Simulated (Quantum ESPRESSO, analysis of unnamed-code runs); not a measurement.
Computed results, one entry a study. Some values are withheld and marked by numbers in brackets.

### BP (F-43m):H_P (+1), modes by finite differences (Quantum ESPRESSO)

The cell holds 54 atoms: 27 B, 26 P and 1 H. Cell: a = 9.646 Å, b = 9.646 Å, c = 9.646 Å, α = 60.0°, β = 60.0°, γ = 60.0°. It derives from BP. Nearest the centre at fractional (0.250, 0.583, 0.583): H10 at 0.84 Å, B33 at 2.06 Å, B35 at 2.28 Å, B17 at 2.28 Å, B29 at 2.30 Å, P16 at 3.20 Å, P52 at 3.20 Å, P14 at 3.20 Å. The cell carries charge +1.

* method: Quantum ESPRESSO plane-wave DFT, PBE, PseudoDojo 0.4.1 SR PBE standard potentials; relaxation of all atoms of a defect supercell at fixed charge in a uniform background (and 2 further levels or steps)
* program: Quantum ESPRESSO 7.5 and analysis of the unnamed code runs 0.2.0
* settings of one run: cutoff 1034.03 eV, 114 bands, potential files B: B.upf, P: P.upf, H: H.upf, valence B: 3.0, P: 5.0, H: 1.0 e, potential kinds B: nc, P: nc, H: nc
* cost: 31 runs, 1.6 h in all on 4 MPI ranks of Arm Neoverse N1, shared host (the runs of this entry)
* notes: Limits: harmonic modes at zero temperature, one cell at the zone centre, and PBE’s own bond lengths, which move frequencies by a few per cent; hydrogen in a bridge or a short hydrogen bond is strongly anharmonic, and modes on the outer displaced atoms depend on the cut.
* atoms displaced: 5
* highest modes: [2]
* highest mode lies on: [1]

Q: Give the missing entries.

[1] highest mode lies on (B27P26H (H_P)): H10, share 0.92. The highest mode lies at 2335 cm⁻¹, with a share of 0.92 on H10.
[2] highest modes (B27P26H (H_P)): 2335, 840 (2 modes), 708 (2 modes), 557 cm⁻¹. The highest mode lies at 2335 cm⁻¹, with a share of 0.92 on H10.

[Hosts, paths, dates, database ids (printed as entryN), source tags and the programs' standing remarks are cut or masked in the printed files.]
